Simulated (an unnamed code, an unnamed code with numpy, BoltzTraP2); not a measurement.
# GaAs: gap and masses at several levels of theory, part 2 of 2

Which level of theory is worth its cost for the band edges of GaAs?

unnamed code; DFT PBEsol, scalar-relativistic, plane waves, PAW (the session's first sound run).

So far, gap on the ground-state mesh (eV): step 2 (the cell as tabulated, PBEsol) 0.442; step 7 (effective masses, PBE) 0.516; step 8 (self-consistent run, r2SCAN) 1.02; step 9 (curvature at the band edges, r2SCAN) 1.02; step 10 (self-consistent run, PBEsol with spin–orbit coupling, PBEsol spin-orbit) 0.333.

### 11. Curvature at the band edges, PBEsol with spin–orbit coupling (continued)

Principal masses from central differences at 0.008 and 0.03 1/Å; none where several bands meet, where no mass tensor could be fitted or where the gap at the point is too small for a parabola. Band extrema:

```tsv
band	point	k1	k2	k3	valleys in the zone	degeneracy	E - E_VBM (eV)	direct gap there (eV)	m1 (m_e)	m2 (m_e)	m3 (m_e)	DOS mass of one valley (m_e)	conductivity mass (m_e)	non-parabolicity (1/eV)
conduction	Γ	0	0	0	1	2	0.3335	0.3335	0.0238	0.0238	0.0238	0.0238	0.0238	2.6
conduction	L	0	0	-0.5	4	2	0.8189	1.974	0.0992	0.0992	1.72	0.257	0.145	0.47
conduction	Γ-X 0.86	0	0.4307	0.4307	6	2	1.207	3.889	0.215	0.215	1.14	0.375	0.295	-
valence	Γ	0	0	0	1	4	0	0.3335	-	-	-	-	-	-
```

The gap goes from 0.44 eV at the first level to 0.33 eV, with spin–orbit coupling as the only change.

### 12. Ground state, r2SCAN with spin–orbit coupling

The same cell under r2SCAN with spin–orbit coupling, with the cutoff that its files recommend.

This step: DFT r2SCAN, spin-orbit coupling, plane waves, PAW (unnamed code).

Input file input.yaml:

```yaml
crystal:
  lattice:
    - [0.0, 2.82685, 2.82685]
    - [2.82685, 0.0, 2.82685]
    - [2.82685, 2.82685, 0.0]
  atoms:
    - { symbol: Ga, position: [0.0, 0.0, 0.0] }
    - { symbol: As, position: [0.75, 0.75, 0.75] }
kpoints:
  mp_grid: { grid: [12, 12, 12] }
hamiltonian:
  xc: r2scan
  pseudopotentials: { kind: paw_fr }
scf:
  occupations: { method: gaussian, width: 0.01 }
output:
  forces: true
  stress: true
  eigenvalues: true
  populations: true
magnetization:
  noncollinear: true
  spin_orbit: true
```

Started as:

```console
dft run input.yaml --threads 4 --pin off --max-ram 9216MiB --backend cpu --events-out ev --progress --plain --runs-dir out
```

The job ended after 17 s (4 threads of Intel Xeon Platinum 8488C (Sapphire Rapids), shared host; peak memory 0.89 GiB).

This step gave:

```yaml
free_energy: -8650.2812 eV
pressure: 0.5063 GPa
energy_per_atom: -4325.1406 eV
gap_on_the_ground_state_mesh: 0.9110 eV
direct_gap_on_the_ground_state_mesh: 0.9110 eV
```

Against step 10 (now r2SCAN spin-orbit and cutoff 500 eV), the gap on the ground-state mesh goes from 0.333 to 0.911 eV and the pressure goes from 0.200 GPa to 0.506 GPa. The first move goes the expected way: in the generalised Kohn-Sham scheme the meta-GGA's τ-dependent potential widens gaps.

### 13. Curvature at the band edges, r2SCAN with spin–orbit coupling

The geometry of step 11 again, with the functional and the cutoff changed.

input.yaml, the sections that differ from step 12:

```yaml
scf:
  occupations: { method: gaussian, width: 0.01 }
  n_extra_bands: 16
output:
  eigenvalues: true
  eigenstates:
    kpoints:
      - [0.0, 0.0, 0.0]
      - [0.0, 0.003599257, 0.003599257]
      - [0.003599257, 0.0, 0.003599257]
      - [0.003599257, 0.003599257, 0.0]
      - [0.002545059, 0.002545059, 0.005090118]
      - [-0.002545059, 0.002545059, 0.0]
      - [0.002545059, 0.005090118, 0.002545059]
      - [-0.002545059, 0.0, 0.002545059]
      [... 204 more points cut here ...]
checkpoint:
  read: start.run
  write: ck
  compress: false
  write_wavefunctions: false
  write_every: 100000
# crystal, kpoints, hamiltonian, magnetization: as in step 12
```

It took 34 s on 4 threads; peak memory 0.98 GiB.

This step gave:

```
gap                                 : 0.9111 eV
valence splittings                  : 0.3274 eV below the top, at the valence-band maximum
split-off energy at Γ               : 0.3274 eV
gap on the ground-state mesh        : 0.9111 eV
direct gap on the ground-state mesh : 0.9111 eV
least direct gap at the extrema     : 0.9111 eV
```

Principal masses from central differences at 0.008 and 0.03 1/Å; none where several bands meet, where no mass tensor could be fitted or where the gap at the point is too small for a parabola. Band extrema:

```tsv
band	point	k1	k2	k3	valleys in the zone	degeneracy	E - E_VBM (eV)	direct gap there (eV)	m1 (m_e)	m2 (m_e)	m3 (m_e)	DOS mass of one valley (m_e)	conductivity mass (m_e)	non-parabolicity (1/eV)
conduction	Γ	0	0	0	1	2	0.9111	0.9111	0.0522	0.0522	0.0522	0.0522	0.0522	1.1
conduction	L	0	0	-0.5	4	2	1.268	2.462	0.11	0.11	1.7	0.273	0.159	0.4
conduction	Γ-X 0.85	0	0.4263	0.4263	6	2	1.599	4.348	0.215	0.215	1.03	0.362	0.292	-
valence	Γ	0	0	0	1	4	0	0.9111	-	-	-	-	-	-
```

The gap goes from 0.44 eV at the first level to 0.91 eV.

### 14. The levels side by side

This step: a comparison of the levels above (unnamed code with numpy post-processing).

Conductivity masses. Electrons: from the curvature at the edge. Holes: thermal values at 300 K, over all valleys and branches. CPU times add up the ground-state, band and mass runs of each level on shared hosts; where the first level's ground state is a relaxation, they do not compare like with like.

```tsv
level	gap (eV)	VBM	CBM	electron conductivity mass (mₑ)	hole conductivity mass (mₑ)	CPU (s)
PBEsol, PAW	0.442	Γ	Γ	0.0262	0.37	56
LDA, PAW	0.285	Γ	Γ	0.0175	0.39	36
PBE, PAW	0.516	Γ	Γ	0.0304	0.394	59
r2SCAN, PAW	1.016	Γ	Γ	0.0532	0.442	70
PBEsol, spin-orbit coupling, PAW	0.334	Γ	Γ	0.0238	0.435	258
r2SCAN, spin-orbit coupling, PAW	0.911	Γ	Γ	0.0522	0.428	374
```

### 15. What came out

| Item | Value |
| --- | --- |
| PBEsol, PAW | gap 0.44 eV, Γ to Γ, electron conductivity mass 0.0262 mₑ |
| LDA, PAW | gap 0.28 eV, Γ to Γ, electron conductivity mass 0.0175 mₑ |
| PBE, PAW | gap 0.52 eV, Γ to Γ, electron conductivity mass 0.0304 mₑ |
| r2SCAN, PAW | gap 1.02 eV, Γ to Γ, electron conductivity mass 0.0532 mₑ |
| PBEsol, spin-orbit coupling, PAW | gap 0.33 eV, Γ to Γ, electron conductivity mass 0.0238 mₑ |
| r2SCAN, spin-orbit coupling, PAW | gap 0.91 eV, Γ to Γ, electron conductivity mass 0.0522 mₑ |

**Reading.** The electron mass follows the gap, from 0.018 to 0.053 mₑ, so it needs a level that gets the gap right. At the common cell the levels leave pressures from -1.9 to 3.3 GPa; each relaxed on its own would give another gap. Spin–orbit coupling changes the gap by -0.11 eV. The widest gap comes from a level without spin–orbit coupling, which acts on the edges that have heavy-atom p or d character. Every level here is semilocal, and such functionals tend to give gaps that are too small, so their spread is no measure of the error. All levels share one cell, so the differences come from the level of theory, with the cutoffs and files that go with it.

Calculation against experiment:

```
                  quantity  measured           PBEsol              LDA              PBE           r2SCAN  PBEsol spin-orbit  r2SCAN spin-orbit
band gap (direct gap) (eV)     1.418  0.44 (-0.98 eV)  0.28 (-1.13 eV)  0.52 (-0.90 eV)  1.02 (-0.40 eV)    0.33 (-1.08 eV)    0.91 (-0.51 eV)
```

Cost of the run behind each value, in core time: PBEsol 18 s, LDA 14 s, PBE 19 s, r2SCAN 28 s, PBEsol spin-orbit 87 s, r2SCAN spin-orbit 2.3 min.

Measured values from arxiv:0805.2212 (2008).

How well it matches: For the band gap, of the levels listed nearest comes r2SCAN (-0.40 eV, a clear miss) and farthest LDA (-1.13 eV, a clear miss). Local and semilocal functionals usually give gaps below the measured ones. An optical gap can lie under the band gap by the exciton's binding. Zero-point and thermal motion shift the measured gap. No cell relaxation is part of this session.

[Launcher and loader lines and one remark on files are left out of these logs.]

[Logs are printed without paths, hosts, clocks, repeated set-up lines and the standing remarks that a program may print on its own settings, such as how far it seeks lower states.]

[Hosts, paths, dates, database ids (printed as entryN), source tags and the programs' standing remarks are cut or masked in the printed files.]
